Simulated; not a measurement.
# TaC (Fm-3m): thermal expansion from first principles, part 2 of 2

Wanted: α(T), C_P(T) and B(T) of TaC in the quasi-harmonic approximation.

DFT PBE+D3(BJ), scalar-relativistic, plane waves, PAW.

So far. Step 2 (A first coarse run): The start is under -0.29 GPa at this level and looks like a metal on this mesh. Step 4 (Relaxing to small residual forces and stress): The residual pressure is -1.3e-4 GPa, small enough for phonons. The relaxed cell has a = 4.444 Å (conventional setting).

The database entry behind the starting cell differs from later determinations by our own check (0.1 to 0.3 % short, probably kX units), so it need not match the best structure at ambient conditions.

**5. The quasi-harmonic study**

The study relaxes the crystal at several strains, solves the phonons on some of them and minimises the free energy at each temperature (static energy, vibrations, the electrons in a metal, and PV under a set pressure); the q-mesh sets how far the force constants reach.

The input, input.yaml:

```yaml
crystal:
  lattice:
    - [0.0, 2.2221613329, 2.2221613329]
    - [2.2221613329, 0.0, 2.2221613329]
    - [2.2221613329, 2.2221613329, 0.0]
  atoms:
    - { symbol: Ta, position: [0.0, 0.0, 0.0] }
    - { symbol: C, position: [0.5, 0.5, 0.5] }
kpoints:
  mp_grid: { grid: [16, 16, 16] }
hamiltonian:
  xc: pbe
  dispersion: d3bj
scf:
  occupations: { method: methfessel_paxton, width: 0.2 }
output:
  eigenvalues: true
phonons:
  method: dfpt
  qmesh: [4, 4, 4]
  temperatures: { t_max: 1200.0, t_step: 50 }
  thermal_expansion: {}
```

Command:

```sh
$ dft run input.yaml --threads 4 --pin off --max-ram 8192MiB --backend cpu --events-out ev --progress --plain --runs-dir out
```

Numbers of over 12 decimals in the logs are rounded to 6 here.

The log of the run:

```text
[...]
Crystal: 2 atoms, lattice volume = 21.946 Å³
Basis set: ecut = 487.2 eV, 531 PW (Γ), exchange–correlation on 48×48×48 points (8 copies of the dense FFT grid, shifted against one another)
Bands: 13, of which v1, the nominal top of the filled ones, is band 9 counted from 1 (8 counted from 0)
Symmetry: 48 space group operations
[...]
k-points: 145 of 4096
[...]
SCF iter   1: F=—  HF=-10185.309345 eV  |F-HF|=—  |Δ(HF+E_count)|=         —  Δρ=2.07e-3  dr2=6.16e-4  ethr=1.77e-3  ⟨swp⟩=5.3  Hψ=9474  notcnv=0
[...]
SCF iter   8: F=-10185.309458 eV  HF=-10185.309458 eV  |F-HF|=1.82e-12  |Δ(HF+E_count)|=  1.64e-11  S|Δr|=    0.00e0  Δρ=7.30e-8  dr2=4.25e-13  ethr=1.00e-12  ⟨swp⟩=6.0  Hψ=7401  notcnv=0
SCF 1 converged in 8 iterations: F = -10185.309458 eV  dr2 = 4.25e-13
[...]
relax step   1: F+E_penalty+E_count = -10185.30945790 eV  Δ(F+E_penalty+E_count) = +0.000e0 eV  max|allowed force component| = 2.077e-29 eV/Å  Δτ_max = 0.0000 Å  (8 SCF iters, accepted)
SCF converged after 8 iterations
[...]
Free energy (F): -10185.309458 eV
[...]
Internal energy: -10185.312527 eV  (E = F + TS)
E sigma→0 (E₀):  -10185.310225 eV
Entropy (-TS):   0.003069 eV (1.535 meV/atom)
Fermi energy:    20.161071 eV
[...]
--- Stress (GPa, compression-positive) ---
       -0.038709      -0.000000      -0.000000
        0.000000      -0.038709       0.000000
        0.000000       0.000000      -0.038709
  P = ⅓ Tr σ = -0.0387 GPa (-0.387 kbar)
--- Band table (eV; the first three rows and the last of 145) ---
  k-point 0: bands = [... 5 lower, 18.8384, 18.8384, 18.8384, 19.6843, 19.6843, 19.6843, 20.8551, 20.8551]
  k-point 1: bands = [... 5 lower, 18.2300, 18.5763, 18.5763, 19.3321, 19.3321, 20.0569, 21.6899, 21.6899]
  k-point 2: bands = [... 5 lower, 17.1919, 17.6991, 17.6991, 19.5098, 19.5098, 20.4810, 23.0405, 23.0405]
  k-point 144: bands = [... 5 lower, 14.8580, 15.1610, 15.1610, 21.8077, 21.8077, 24.3498, 25.2275, 26.6515]
── thermal expansion: 3 new cells, 3 in all ──
thermal expansion: variable-cell relaxation of cell 1
thermal expansion: relaxation of cell 1
thermal expansion: relaxation of cell 2
thermal expansion: relaxation of cell 3
── thermal expansion: 2 new cells, 5 in all ──
thermal expansion: relaxation of cell 4
thermal expansion: lower-state search of cell 4
thermal expansion: electrons of cell 4
thermal expansion: phonons of cell 4
thermal expansion, phonons of cell 4: automatic band count: the SCF goes on with 17 bands, as 13 were too few: they end inside the smearing window of the response
thermal expansion: relaxation of cell 5
thermal expansion: electrons of cell 1
thermal expansion: electrons of cell 2
thermal expansion: electrons of cell 3
thermal expansion: electrons of cell 5
thermal expansion: phonons of cell 5
[...]
── thermal expansion: 5 new cells, 10 in all ──
thermal expansion: relaxation of cell 6
thermal expansion: relaxation of cell 7
thermal expansion: relaxation of cell 8
thermal expansion: relaxation of cell 9
thermal expansion: relaxation of cell 10
thermal expansion: electrons of cell 6
thermal expansion: electrons of cell 7
thermal expansion: electrons of cell 8
thermal expansion: electrons of cell 9
thermal expansion: electrons of cell 10
thermal expansion: phonons of cell 6
[...]
thermal expansion: phonons of cell 7
[...]
--- Relaxed structure (1 steps of the walk, 1 accepted, 0 SCFs on fresh bases) ---
  F+E_penalty+E_count = -10185.30945790 eV   max|allowed force component| = 2.077e-29 eV/Å
  atoms:
    - { symbol: Ta, position: [0.0, 0.0, 0.0] }
    - { symbol: C, position: [0.500000, 0.500000, 0.500000] }
--- Thermal expansion: 10 cells in 3 rounds, 0 GPa ---
  no lower state was reached at cell 4; its state was not examined: fill_not_monotonic
  without vibrations: a 3.14249, b 3.14249, c 3.14249 Å, V 21.9436 Å³, B 339.87 GPa
  at 0 K: a 3.14786, b 3.14786, c 3.14786 Å, V 22.0562 Å³, B 334.27 GPa
  zero-point expansion: a +0.171, b +0.171, c +0.171, V +0.513 %
      T/K        a/Å        b/Å        c/Å       V/Å³ | expansion of a, b, c, V (1e-6/K)   | that of V in the mean from 25 °C | C_P, C_V (J/mol K of the cell) | B_T, B_S (GPa)
     0.00    3.14786    3.14786    3.14786    22.0562 |    0.00    0.00    0.00    0.00 |    9.86 |     0.000     0.000 |   334.27   334.27
   150.00    3.14878    3.14878    3.14878    22.0756 |    3.70    3.70    3.70   11.10 |   13.90 |    24.066    23.985 |   331.83   332.96
   298.15    3.15095    3.15095    3.15095    22.1212 |    5.43    5.43    5.43   16.28 |       - |    37.236    36.892 |   327.06   330.11
   400.00    3.15281    3.15281    3.15281    22.1605 |    6.12    6.12    6.12   18.37 |   17.42 |    42.388    41.805 |   323.25   327.75
   550.00    3.15587    3.15587    3.15587    22.2250 |    6.76    6.76    6.76   20.27 |   18.64 |    46.637    45.678 |   317.26   323.93
   700.00    3.15918    3.15918    3.15918    22.2950 |    7.19    7.19    7.19   21.56 |   19.55 |    49.075    47.717 |   310.97   319.82
   850.00    3.16267    3.16267    3.16267    22.3690 |    7.53    7.53    7.53   22.60 |   20.30 |    50.732    48.951 |   304.42   315.49
  1000.00    3.16632    3.16632    3.16632    22.4465 |    7.85    7.85    7.85   23.56 |   20.96 |    52.026    49.793 |   297.63   310.98
  1150.00    3.17013    3.17013    3.17013    22.5276 |    8.17    8.17    8.17   24.51 |   21.57 |    53.145    50.422 |   290.60   306.29
  1200.00    3.17143    3.17143    3.17143    22.5554 |    8.28    8.28    8.28   24.83 |   21.76 |    53.498    50.602 |   288.20   304.69
  the static fit leaves 0.001 meV an atom of the energies and, of the stresses, 0.000 GPa of each cell's largest along a strain (root mean squares over the cells), whose Pulay part it has at -0.011 GPa
  vibrations' free energy: its fit passes through its cells
  the electrons' free energy at temperature is in it; its fit leaves 0.0001 meV an atom at the most
  free energies summed between the sampled wave vectors
  estimated error of the fitted expansion in any direction: up to 0.016e-6/K, at 1200 K, with few degrees of freedom (an estimate, not a bound: it was exceeded on models of known expansion)
  the energies and the vibrations are of d3bj (s6 = 1.0, s8 = 0.7875, a1 = 0.4289, a2_bohr = 4.4407) at the weights and the pressure of the crystal at rest
  by sums over the sampled wave vectors an expansion of the volume parts by up to 0.24e-6/K
  by a static energy of one degree less an expansion of the volume parts by up to 0.01e-6/K
```

The job ended after 25 min (4 threads of Arm Neoverse V1, shared host; peak memory 3.5 GiB; 1.6 h of CPU time).

Numbers from this step:

- pressure: -0.03871 GPa
- volume expansion coefficient at 298 K: 16.28 1e-6/K
- C_P at 298 K: 18.62 J/mol-atom/K
- entropy at 298 K: 20.73 J/mol-atom/K
- isothermal bulk modulus at 298 K: 327.1 GPa
- Grüneisen parameter at 298 K: 1.923
- volume at 298 K: 11.06 Å³/atom
- principal linear expansion coefficients at 298 K: 5.427, 5.427, 5.427 1e-6/K

Strained cells of the study; zero-point energy where phonons were solved; the pressures are stresses at a fixed cutoff and can carry an offset from the finite basis. Expansion cells, by row:

```tsv
cell	|a| (Å)	|b| (Å)	|c| (Å)	V (Å³/atom)	E - E_lowest (meV/atom)	pressure, compression positive (GPa)	gap (eV)	zero-point energy (meV/atom)
1	3.143	3.143	3.143	10.97	0	-0.05	-	-
2	3.168	3.168	3.168	11.24	6.596	-7.771	-	-
3	3.118	3.118	3.118	10.71	6.702	8.488	-	-
4	3.143	3.143	3.143	10.97	0	-0.082	-	71.47
5	3.158	3.158	3.158	11.14	2.649	-5.005	-	69.69
6	3.168	3.168	3.168	11.24	6.828	-7.901	-	68.59
7	3.181	3.181	3.181	11.38	15.14	-11.51	-	67.16
8	3.112	3.112	3.112	10.65	10.5	10.74	-	-
9	3.127	3.127	3.127	10.81	2.56	5.161	-	-
10	3.2	3.2	3.2	11.59	33.48	-16.58	-	-
```

Quasi-harmonic; a, b, c are the run's own cell vectors. Expansion, by row:

```tsv
T (K)	a (Å)	b (Å)	c (Å)	alpha (deg)	beta (deg)	gamma (deg)	cell volume (Å³/cell)	alpha_a (1e-6/K)	alpha_b (1e-6/K)	alpha_c (1e-6/K)	alpha_V (1e-6/K)	C_P (J/mol-atom/K)	C_V (J/mol-atom/K)	S (J/mol-atom/K)	B_T (GPa)	B_S (GPa)	Grueneisen	extrapolation	fit error (1e-6/K)
0	3.148	3.148	3.148	60	60	60	22.06	0	0	0	0	0	0	0	334.3	334.3	-	0	0
50	3.148	3.148	3.148	60	60	60	22.06	1.28	1.28	1.28	3.83	3.927	3.925	1.396	334	334.2	2.164	0	0
100	3.148	3.148	3.148	60	60	60	22.06	2.89	2.89	2.89	8.67	9.169	9.152	5.991	333.1	333.7	2.095	0	0
150	3.149	3.149	3.149	60	60	60	22.08	3.7	3.7	3.7	11.1	12.03	11.99	10.27	331.8	333	2.042	0	0
200	3.149	3.149	3.149	60	60	60	22.09	4.38	4.38	4.38	13.15	14.61	14.54	14.09	330.4	332.1	1.988	0	0
250	3.15	3.15	3.15	60	60	60	22.1	4.97	4.97	4.97	14.9	16.86	16.74	17.6	328.7	331.1	1.948	0	0
298.1	3.151	3.151	3.151	60	60	60	22.12	5.43	5.43	5.43	16.28	18.62	18.45	20.73	327.1	330.1	1.923	0	0.01
300	3.151	3.151	3.151	60	60	60	22.12	5.44	5.44	5.44	16.33	18.68	18.5	20.84	327	330.1	1.922	0	0.01
350	3.152	3.152	3.152	60	60	60	22.14	5.82	5.82	5.82	17.46	20.09	19.86	23.83	325.1	328.9	1.906	0	0.01
400	3.153	3.153	3.153	60	60	60	22.16	6.12	6.12	6.12	18.37	21.19	20.9	26.59	323.2	327.8	1.896	0	0.01
450	3.154	3.154	3.154	60	60	60	22.18	6.37	6.37	6.37	19.11	22.06	21.71	29.14	321.3	326.5	1.89	0	0.01
500	3.155	3.155	3.155	60	60	60	22.2	6.58	6.58	6.58	19.74	22.75	22.34	31.5	319.3	325.2	1.886	0	0.01
550	3.156	3.156	3.156	60	60	60	22.23	6.76	6.76	6.76	20.27	23.32	22.84	33.7	317.3	323.9	1.884	0	0.01
600	3.157	3.157	3.157	60	60	60	22.25	6.91	6.91	6.91	20.74	23.79	23.25	35.75	315.2	322.6	1.884	0	0.01
650	3.158	3.158	3.158	60	60	60	22.27	7.06	7.06	7.06	21.17	24.19	23.58	37.67	313.1	321.2	1.885	0	0.01
700	3.159	3.159	3.159	60	60	60	22.3	7.19	7.19	7.19	21.56	24.54	23.86	39.47	311	319.8	1.886	0	0.01
750	3.16	3.16	3.16	60	60	60	22.32	7.31	7.31	7.31	21.92	24.84	24.09	41.18	308.8	318.4	1.888	0	0.01
800	3.161	3.161	3.161	60	60	60	22.34	7.42	7.42	7.42	22.27	25.12	24.3	42.79	306.6	317	1.891	0	0.01
850	3.163	3.163	3.163	60	60	60	22.37	7.53	7.53	7.53	22.6	25.37	24.48	44.32	304.4	315.5	1.893	0	0.01
900	3.164	3.164	3.164	60	60	60	22.39	7.64	7.64	7.64	22.93	25.6	24.63	45.77	302.2	314	1.897	0	0.01
950	3.165	3.165	3.165	60	60	60	22.42	7.75	7.75	7.75	23.24	25.81	24.77	47.16	299.9	312.5	1.9	0	0.01
1000	3.166	3.166	3.166	60	60	60	22.45	7.85	7.85	7.85	23.56	26.01	24.9	48.49	297.6	311	1.904	0	0.01
1050	3.168	3.168	3.168	60	60	60	22.47	7.96	7.96	7.96	23.88	26.21	25.01	49.77	295.3	309.4	1.908	0	0.01
1100	3.169	3.169	3.169	60	60	60	22.5	8.06	8.06	8.06	24.19	26.39	25.11	50.99	293	307.9	1.912	0	0.01
1150	3.17	3.17	3.17	60	60	60	22.53	8.17	8.17	8.17	24.51	26.57	25.21	52.17	290.6	306.3	1.916	0	0.01
1200	3.171	3.171	3.171	60	60	60	22.56	8.28	8.28	8.28	24.83	26.75	25.3	53.3	288.2	304.7	1.921	0	0.02
```

Table of expansion coefficient by temperature; values in 1e-6/K:

```tsv
temperature (K)	volume	principal 1
0	0	0
50	3.83	1.28
100	8.67	2.89
150	11.1	3.7
200	13.2	4.38
250	14.9	4.97
298	16.3	5.43
300	16.3	5.44
350	17.5	5.82
400	18.4	6.12
450	19.1	6.37
500	19.7	6.58
550	20.3	6.76
600	20.7	6.91
650	21.2	7.06
700	21.6	7.19
750	21.9	7.31
800	22.3	7.42
850	22.6	7.53
900	22.9	7.64
950	23.2	7.75
1000	23.6	7.85
1050	23.9	7.96
1100	24.2	8.06
1150	24.5	8.17
1200	24.8	8.28
```

At 298 K the volume expansion is 16.3 × 10⁻⁶/K and B_T is 327 GPa. The program raised the cutoff to 487.2 eV by itself: with no cutoff typed, the study takes about 1.16 times the default for its relaxations and scales it with the volume for the phonons.

**6. Outcome**

| Item | Value |
| --- | --- |
| settings of these figures | PBE+D3(BJ), 487.2 eV, k 16×16×16, q 4×4×4 |
| volume expansion coefficient at 298 K | 16.28 1e-6/K |
| C_P at 298 K | 18.62 J/mol-atom/K |
| entropy at 298 K | 20.73 J/mol-atom/K |
| isothermal bulk modulus at 298 K | 327.1 GPa |
| Grüneisen parameter at 298 K | 1.923 |
| volume at 298 K | 11.06 Å³/atom |
| principal linear expansion coefficients at 298 K | 5.427, 5.427, 5.427 1e-6/K |

Near room temperature TaC expands by 16.3 × 10⁻⁶/K in volume by PBE+D3(BJ), with C_P = 18.6 J/(mol K) per mole of atoms and B_T = 327 GPa. C_P at room temperature is 75 % of the classical 3R an atom, so the stiffest modes are still partly frozen out. In this metal the study includes the electrons' free energy, which adds a term that grows with temperature, so the heat capacities need not level off at 3R. The dispersion term is taken with its C6 weights frozen at the crystal at rest, in the force constants and, in the expansion study, in the energies too.

[Logs are printed without paths, hosts, clocks, repeated set-up lines and the standing remarks that a program may print on its own settings, such as how far it seeks lower states.]

[Hosts, paths, dates, database ids (printed as entryN), source tags and the programs' standing remarks are cut or masked in the printed files.]

[A step with changed settings may run another functional than the one named; its input shows which.]
